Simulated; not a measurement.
```xyz
2
Lattice="2.724 0.000 0.000 -1.362 2.359 0.000 0.000 0.000 4.359" Properties=species:S:1:pos:R:3 pbc="T T T" subject="Tc (P6_3/mmc, 2 atoms in the cell): from the cell to its phonons" method="DFT PBEsol, scalar-relativistic, plane waves, PAW" program="unnamed code" settings_of_one_run="cutoff 500 eV, 21×21×12 k-mesh, 3×3×2 q-mesh, Methfessel-Paxton occupations, smearing width 0.2 eV, PAW set dft" cost="4 runs, 3.4 min in all on 8 threads of Arm Neoverse V1, shared host (the runs of this entry)" notes="With no gap, or one that is small against the smearing, the frequencies hang on the k mesh and the smearing, most of all near Kohn anomalies. The q mesh stands for a supercell only 8.2 Å across, so branches between the solved wavevectors are rough. These are harmonic frequencies at zero temperature: anharmonic shifts, linewidths and thermal expansion are left out." space_group_after_relaxation_within_0p01_a="P6_3/mmc" volume_per_atom="14.0 Å³" electronic_character="no gap on this mesh" highest_optical_mode_at_the_zone_centre_no_lo_to_term="146 cm⁻¹" lowest_optical_zone_centre_mode="52.0 cm⁻¹" lowest_mode_on_the_q_mesh_acoustic_modes_at_gamma_apart="52.0 cm⁻¹" highest_frequency_on_the_path_or_at_a_solved_wavevector="249 cm⁻¹" zero_point_energy_per_atom="31.4 meV" heat_capacity_at_300_k="23.5 J/(mol atoms K)" vibrational_entropy_at_300_k="31.8 J/(mol atoms K)" debye_temperature_second_moment="324 K" imaginary_modes_on_the_3x3x2_q_mesh="none"
Tc    0.000    1.572    1.090
Tc    1.362    0.786    3.269
```

[Logs are printed without paths, hosts, clocks, repeated set-up lines and the standing remarks that a program may print on its own settings, such as how far it seeks lower states.]

[Hosts, paths, dates, database ids (printed as entryN), source tags and the programs' standing remarks are cut or masked in the printed files.]
